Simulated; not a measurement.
**Quasiparticle gap of Be5Pt (F-43m)**

Aim: the quasiparticle gap of Be5Pt (F-43m), starting from HSE06.

Main program and level: unnamed code; HSE06, then G0W0 on it, plane waves, PAW.

**The experiments to reproduce.**

- Gap 30 meV: upper bound on transport gap from Arrhenius analysis of resistivity; Arrhenius fit of electrical resistivity in diamond anvil cell; bulk crystal (arc-melted polycrystal, slightly Be-rich with Be inclusions) (“Remarkable low-energy properties of the pseudogapped semimetal Be5Pt”, 2020, arxiv:2005.08327).

Report form: the programs' logs are mostly left out.

In doubt: masses and optical values from hybrid runs of this build are listed as unsure (step 3), which bears on the screening that GW takes from such a start.

## Step 1: Set-up

It takes space group F-43m (No. 216, cubic). Conventional cell: a = 5.963 Å, b = 5.963 Å, c = 5.963 Å, α = 90.00°, β = 90.00°, γ = 90.00°. Nearest to Be lie 12 Be at 2.47 Å and 4 Pt at 2.58 Å. Nearest to Be lie 9 Be at 2.10 to 2.47 Å and 3 Pt at 2.47 Å. Pt has 16 Be at 2.47 to 2.58 Å nearest. Farther neighbours are not listed.

Structure file:

```cif
data_structure
_symmetry_space_group_name_H-M 'P 1'
_symmetry_Int_Tables_number 1
_cell_length_a 4.2162
_cell_length_b 4.2162
_cell_length_c 4.2162
_cell_angle_alpha 60.000
_cell_angle_beta 60.000
_cell_angle_gamma 60.000
_cell_volume 53.00
loop_
_atom_site_label
_atom_site_type_symbol
_atom_site_fract_x
_atom_site_fract_y
_atom_site_fract_z
_atom_site_occupancy
Be1 Be 0.25000 0.25000 0.25000 1
Be2 Be 0.62426 0.62426 0.12721 1
Be3 Be 0.62426 0.12721 0.62426 1
Be4 Be 0.12721 0.62426 0.62426 1
Be5 Be 0.62426 0.62426 0.62426 1
Pt6 Pt 0.00000 0.00000 0.00000 1
```

The cell and positions are those that the Materials Project relaxed with its own functionals (PBE, PBE+U or r2SCAN), kept fixed. Spin-orbit coupling is left out unless a step names it.

## Step 2: HSE06 levels on the mesh and at the corners of the zone

The screened hybrid is the usual rung above semilocal functionals: a quarter of exact exchange, cut off beyond a few ångström.

This step: DFT, HSE06, plane waves, PAW; PAW set soft_1.

Input file input.yaml:

```yaml
crystal:
  lattice:
    - [0.0, 2.98130207, 2.98130207]
    - [2.98130207, 0.0, 2.98130207]
    - [2.98130207, 2.98130207, 0.0]
  atoms:
    - { symbol: Be, position: [0.25, 0.25, 0.25] }
    - { symbol: Be, position: [0.62426262, 0.62426262, 0.12721213] }
    - { symbol: Be, position: [0.62426262, 0.12721213, 0.62426262] }
    - { symbol: Be, position: [0.12721213, 0.62426262, 0.62426262] }
    - { symbol: Be, position: [0.62426262, 0.62426262, 0.62426262] }
    - { symbol: Pt, position: [0.0, 0.0, 0.0] }
kpoints:
  mp_grid: { grid: [4, 4, 4] }
  band_path:
    path:
      - [0.0, 0.0, 0.0]
      - [-0.5, -0.5, 0.0]
      - [-0.375, -0.375, 0.25]
      - [-0.375, 0.0, 0.375]
      - [0.0, 0.0, 0.5]
      - [-0.5, -0.25, 0.25]
      - [-0.15, 0.0, 0.15]
    npoints: 1
hamiltonian:
  xc: hse06
  pseudopotentials: { kind: paw, paw: { folder: soft_1 } }
scf:
  occupations: { method: fixed }
  n_extra_bands: 6
output:
  eigenvalues: true
  write_density: true
  write_potential: true
  elf: true
  volumetric_format: npy
```

The run is started by

```sh
dft run input.yaml --threads 4 --pin off --max-ram 138240MiB --backend cuda --events-out ev --progress --plain --runs-dir out --devices 1 --max-vram 26GiB
```

Run time: 9.7 s. Hardware: 1 × NVIDIA H100 80GB HBM3 (shared by 3 runs) with 4 threads of AMD EPYC 7R13 (Zen 3), shared host; peak memory 1.1 GiB.

This step gave:

```
gap                     : 0.3746 eV
valence top at          : k = (-0.150, 0.000, 0.150)
conduction bottom at    : X
least direct gap        : 1.117 eV
exact-exchange fraction : 0.25
```

The gap is indirect, with the least direct gap 0.74 eV higher.

ELF in the ac plane of a cell with a along [110], b along [-110] and c along [001] of the cube at fractional y = 0.000, with atoms of Be and Pt within 0.2 Å of it. It is the smooth field of the valence electrons, not physical close to the nuclei.

Ten even steps from '0' (0.00) to '9' (0.89), each cell a mean:
```
664355454356664355454356
554454355445554454355445
434541135533434541135533
445520014554445520014554
655420013456655420013456
765432223467765432223467
986444444578986444444578
996444443589996444443589
973124531159973124531159
840015630027840015630027
630026640015630026640015
554357764345554357764345
445677776654445677776654
444566676434444566676434
654466665356654466665356
664355554356664355554356
```
Columns run along a (8.4 Å), rows up along c (6.0 Å), edges of the conventional cell, whose origin can differ from the input's. Atoms in or near the plane, at fractional coordinates: Be at (0.75, 0.75), Be at (0.25, 0.75), Be at (0.88, 0.38), Be at (0.38, 0.38), Be at (0.62, 0.38), Be at (0.12, 0.38), Pt at (0.50, 0.00), Pt at (0.00, 0.00).

Electrostatic potential energy in the ac plane of a cell with a along [110], b along [-110] and c along [001] of the cube at fractional y = 0.000, with atoms of Be and Pt within 0.2 Å of it. With pseudopotentials it is smooth inside the atoms' cores, unlike the true potential.

Values in eV, 9 rows by 16 columns, each cell a mean:
```
-48 -19  10  11  11  12  -5 -44 -48 -19  10  11  11  12  -5 -44
  2  10   9 -10 -15   4  11   4   2  10   9 -10 -15   4  11   4
 12  13   7 -17 -23   1  12  12  12  13   7 -17 -23   1  12  12
 10  12  12   9   7  11  12  11  10  12  12   9   7  11  12  11
 11   1  -2   9  11   2  -2   9  11   1  -2   9  11   2  -2   9
  6 -20 -26   0   6 -19 -26   0   6 -20 -26   0   6 -19 -26   0
 11   2  -1   8  10   1  -1   9  11   2  -1   8  10   1  -1   9
-10   5  12  11  10  12   9  -6 -10   5  12  11  10  12   9  -6
-53 -27  10  12  12  12 -10 -50 -53 -27  10  12  12  12 -10 -50
```
Columns run along a (8.4 Å; values clipped at the 3rd and 97th percentile), rows up along c (6.0 Å), edges of the conventional cell, whose origin can differ from the input's. Atoms in or near the plane, at fractional coordinates: Be at (0.75, 0.75), Be at (0.25, 0.75), Be at (0.88, 0.38), Be at (0.38, 0.38), Be at (0.62, 0.38), Be at (0.12, 0.38), Pt at (0.50, 0.00), Pt at (0.00, 0.00).

## Step 3: The quasiparticle correction

G0W0 replaces the xc potential by the self-energy, built once from these orbitals. Only a window of levels is corrected, while the sums run over the empty bands that the input names. This step takes hard PAW files.

This step: G0W0 on HSE06, plane waves, PAW.

Input file input.yaml:

```yaml
crystal:
  lattice:
    - [0.0, 2.98130207, 2.98130207]
    - [2.98130207, 0.0, 2.98130207]
    - [2.98130207, 2.98130207, 0.0]
  atoms:
    - { symbol: Be, position: [0.25, 0.25, 0.25] }
    - { symbol: Be, position: [0.62426262, 0.62426262, 0.12721213] }
    - { symbol: Be, position: [0.62426262, 0.12721213, 0.62426262] }
    - { symbol: Be, position: [0.12721213, 0.62426262, 0.62426262] }
    - { symbol: Be, position: [0.62426262, 0.62426262, 0.62426262] }
    - { symbol: Pt, position: [0.0, 0.0, 0.0] }
kpoints:
  mp_grid: { grid: [6, 6, 6] }
hamiltonian:
  xc: hse06
  pseudopotentials: { kind: paw, source: dft }
scf:
  occupations: { method: fixed }
gw:
  n_empty_bands: 315
  ecut_chi: 190.0
  qp_bands: [v2, c2]
  qp_kpoints: band_edges
  screening: { model: contour_deformation }
```

Elapsed: 99 s, on 1 × NVIDIA H100 80GB HBM3 (shared by 3 runs) with 4 threads; peak memory 2.9 GiB.

This step gave:

```
bands summed                                 : 334
RPA ε∞ on this mesh (eigenvalues)            : 17.90, 17.90, 17.90
plane waves in the screening matrix          : 331
q-points in the mesh                         : 216
G0W0 gap on the mesh                         : 0.6845 eV
k of the valence top                         : 0, 0.1667, -0.1667
k of the conduction bottom                   : 0.1667, -0.5, -0.3333
starting gap on the mesh                     : 0.5004 eV
Z at the valence top                         : 0.8053
Z at the conduction bottom                   : 0.7892
least direct G0W0 gap on the computed points : 1.743 eV
```

The gap on the mesh goes from 0.50 eV to 0.68 eV, a correction of +0.18 eV, though a band edge has moved to another state. The start differs from the 0.37 eV found before because this mesh misses an edge (the files differ too).

Limits: finite bands, cutoff and mesh; no spin polarisation; d states lean on the start; no spin-orbit coupling. v1 is the top filled band, c1 the lowest empty one. Levels before and after the correction, in eV, zero at the valence-band top of each column:

```
       conduction bottom  valence top
HSE06               0.50         0.00
 G0W0               0.68         0.00
```

```
                        level  occupation  energy (eV)
HSE06     (0 0.167 -0.167) v2           2       -2.124
HSE06     (0 0.167 -0.167) v1           2        0.000
HSE06     (0 0.167 -0.167) c1           0        1.911
HSE06     (0 0.167 -0.167) c2           0        3.349
HSE06  (0.167 -0.5 -0.333) v2           2       -3.689
HSE06  (0.167 -0.5 -0.333) v1           2       -1.095
HSE06  (0.167 -0.5 -0.333) c1           0        0.558
HSE06  (0.167 -0.5 -0.333) c2           0        4.903
 G0W0     (0 0.167 -0.167) v2           2       -1.874
 G0W0     (0 0.167 -0.167) v1           2        0.000
 G0W0     (0 0.167 -0.167) c1           0        2.015
 G0W0     (0 0.167 -0.167) c2           0        3.187
 G0W0  (0.167 -0.5 -0.333) v2           2       -3.269
 G0W0  (0.167 -0.5 -0.333) v1           2       -1.058
 G0W0  (0.167 -0.5 -0.333) c1           0        0.685
 G0W0  (0.167 -0.5 -0.333) c2           0        4.761
```

Mean over the mesh in bins of 0.25 1/Å. Static inverse dielectric function, diagonal against length of q+G:

```
length of q+G (Å⁻¹)  static inverse dielectric function, diagonal
               0.32                                        0.0876
               0.56                                         0.129
               0.80                                         0.182
               1.02                                         0.241
               1.27                                         0.309
               1.53                                         0.379
               1.76                                         0.438
               1.99                                         0.498
               2.26                                         0.563
               2.51                                         0.621
               2.75                                         0.673
               3.01                                         0.723
               3.26                                         0.764
               3.50                                         0.802
               3.75                                         0.834
               4.00                                         0.862
               4.26                                         0.886
               4.51                                         0.906
               4.75                                         0.921
               5.00                                         0.934
               5.26                                         0.945
               5.50                                         0.953
               5.75                                         0.960
               6.00                                         0.967
               6.25                                         0.972
               6.51                                         0.977
               6.75                                         0.981
               6.97                                         0.984
```

The parts of the quasiparticle energy at the two band edges (eV; QP = start + Σx + Σc − Vxc):

```
 run               edge  start      Σx     Σc     Vxc     Z     QP
G0W0        valence top  13.21  -14.15   0.33  -13.65  0.81  13.04
G0W0  conduction bottom  13.77  -14.31  -2.74  -17.01  0.79  13.73
```

For a hybrid start, Vxc holds its share of exact exchange. Where G0W0 reorders the edges (G0W0), the two states listed lie further apart at the start than the starting gap.

## Step 4: Results

| Quantity | Value |
| --- | --- |
| HSE06 gap | 0.37 eV, indirect |
| G0W0 gap on the mesh | 0.68 eV, from k = (0.000, 0.167, -0.167) to k = (0.167, -0.500, -0.333) |
| GW settings | 6×6×6 mesh, 315 empty bands, screening to 190 eV, hard PAW files |
| known limits | not at the basis limit; no spin polarisation; d states lean on the start; no spin-orbit coupling |

What this shows: G0W0 changes the gap by +0.18 eV, from 0.50 eV to 0.68 eV on the mesh. The two states that bound the G0W0 gap shift by −0.17 and −0.04 eV on the run's own scale. G0W0 reorders the edges: its gap runs from (0.000, 0.167, -0.167) to (0.167, -0.500, -0.333), states that lie 0.56 eV apart in HSE06. Like for like they move by +0.13 eV; the correction varies over the zone, so a rigid shift is only rough here. Z is 0.81 and 0.79 at the edges, as usual for well-defined quasiparticles. The GW step took 99 s, about 10 times the 9.7 s of the HSE06 step. Bands and cutoff are finite, so the gap is not at the basis limit. The miss can reach some tenths of an eV and take either sign; the mesh is an error of its own. Against experiment, by G0W0@HSE06: the gap of 0.68 eV lies +0.65 eV from the measured 30 meV (transport, upper bound, 2020). The calculation has static nuclei and no excitons; a measured gap holds zero-point and thermal motion, which mostly lowers it. The runs have no spin polarisation. For a closed low-spin shell that is the natural state; where a d or f shell is open it is a constraint, and the gap is then not the crystal's own. With d states at the gap, one-shot GW leans hard on its start. The many-body steps are scalar-relativistic: spin-orbit coupling is not in them.

[Paths, hosts, dates, memory and timing lines, banners, echoed tables and standing remarks are left out of the program output.]

[Logs are printed without paths, hosts, clocks, repeated set-up lines and the standing remarks that a program may print on its own settings, such as how far it seeks lower states.]

[Runs of the session that timed out or met a known fault of the program may be left out.]

[Cells called generated may have been cut or substituted from an entry of the Crystallography Open Database or the Materials Project.]

[Hosts, paths, dates, database ids (printed as entryN), source tags and the programs' standing remarks are cut or masked in the printed files.]
